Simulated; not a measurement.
## AlN (F-43m): optical mode 1 T2, singlet against strain, fitted and tested on a withheld row

System: AlN (F-43m), 1 N and 1 Al in the cell. From the study “AlN (F-43m): modes against biaxial strain in the (001) plane”.

Method: DFT PBE, scalar-relativistic, plane waves, PAW; PAW set soft_1. Settings shared by all rows: cutoff 420 eV. These are harmonic frequencies at zero temperature: anharmonic shifts, linewidths and thermal expansion are left out. Only the zone centre was solved, so an instability at another wavevector cannot show here.

Without the LO-TO term; optical modes are counted from below at rest and tracked from member to member by their patterns, and modes that stay within 0.3 cm⁻¹ of each other stand once; labels, where given, are those at rest; the edges not held and the atoms are relaxed in each cell.

The table, with one value held back:

```csv
strain (%),"optical mode 1 T2, singlet (cm⁻¹)"
-4,696.4
-3,680.8
-2,665.4
-1,650.3
0,635.4
1,620.6
2,?
3,591.4
4,576.9
```

Choose a law, fit it, and give the withheld optical mode 1 T2, singlet (strain = 2 %).

**Law.** A mode that keeps its pattern shifts smoothly with strain, linearly at first; a cubic holds the slope and its change. In symbols, ω = c0 + c1 x + c2 x² + c3 x³, x in %, with optical mode 1 T2, singlet in cm⁻¹.

**Fit.** Least squares on 8 rows gives c0 = 635.376, c1 = -14.841, c2 = 0.079641 and c3 = -0.006087.

```
strain (%)  computed     fit  computed − fit
        -4     696.4  696.40            0.00
        -3     680.8  680.78            0.02
        -2     665.4  665.43           -0.03
        -1     650.3  650.30            0.00
         0     635.4  635.38            0.02
         1     620.6  620.61           -0.01
         3     591.4  591.41           -0.01
         4     576.9  576.90            0.00
```

At zero strain the mode shifts by -14.8 cm⁻¹, or -2.34 %, for each percent of strain.

**Prediction.** At strain = 2 % the law predicts 605.96 cm⁻¹. The computed value is 606.0 cm⁻¹, within one unit of its last digit of the prediction. The row lies between fitted rows, so this is an interpolation. The miss is of the size of the rounding of the printed values.

Wall times in the study that this comes from, which may hold more runs than are used here (PBE, AlN, 2 atoms, cutoff 420 eV), all on 4 threads of Arm Neoverse V2, shared host:

| run | k-mesh | runs | wall time |
| --- | --- | --- | --- |
| cell relaxation | 10×10×10 | 1 | 2.1 s |
| cell relaxation | 12×12×12 | 9 | 0.93 to 4.5 s each |
| DFPT phonons | 12×12×12 | 9 | 4.6 to 27 s each |

[Logs are printed without paths, hosts, clocks, repeated set-up lines and the standing remarks that a program may print on its own settings, such as how far it seeks lower states.]

[Hosts, paths, dates, database ids (printed as entryN), source tags and the programs' standing remarks are cut or masked in the printed files.]
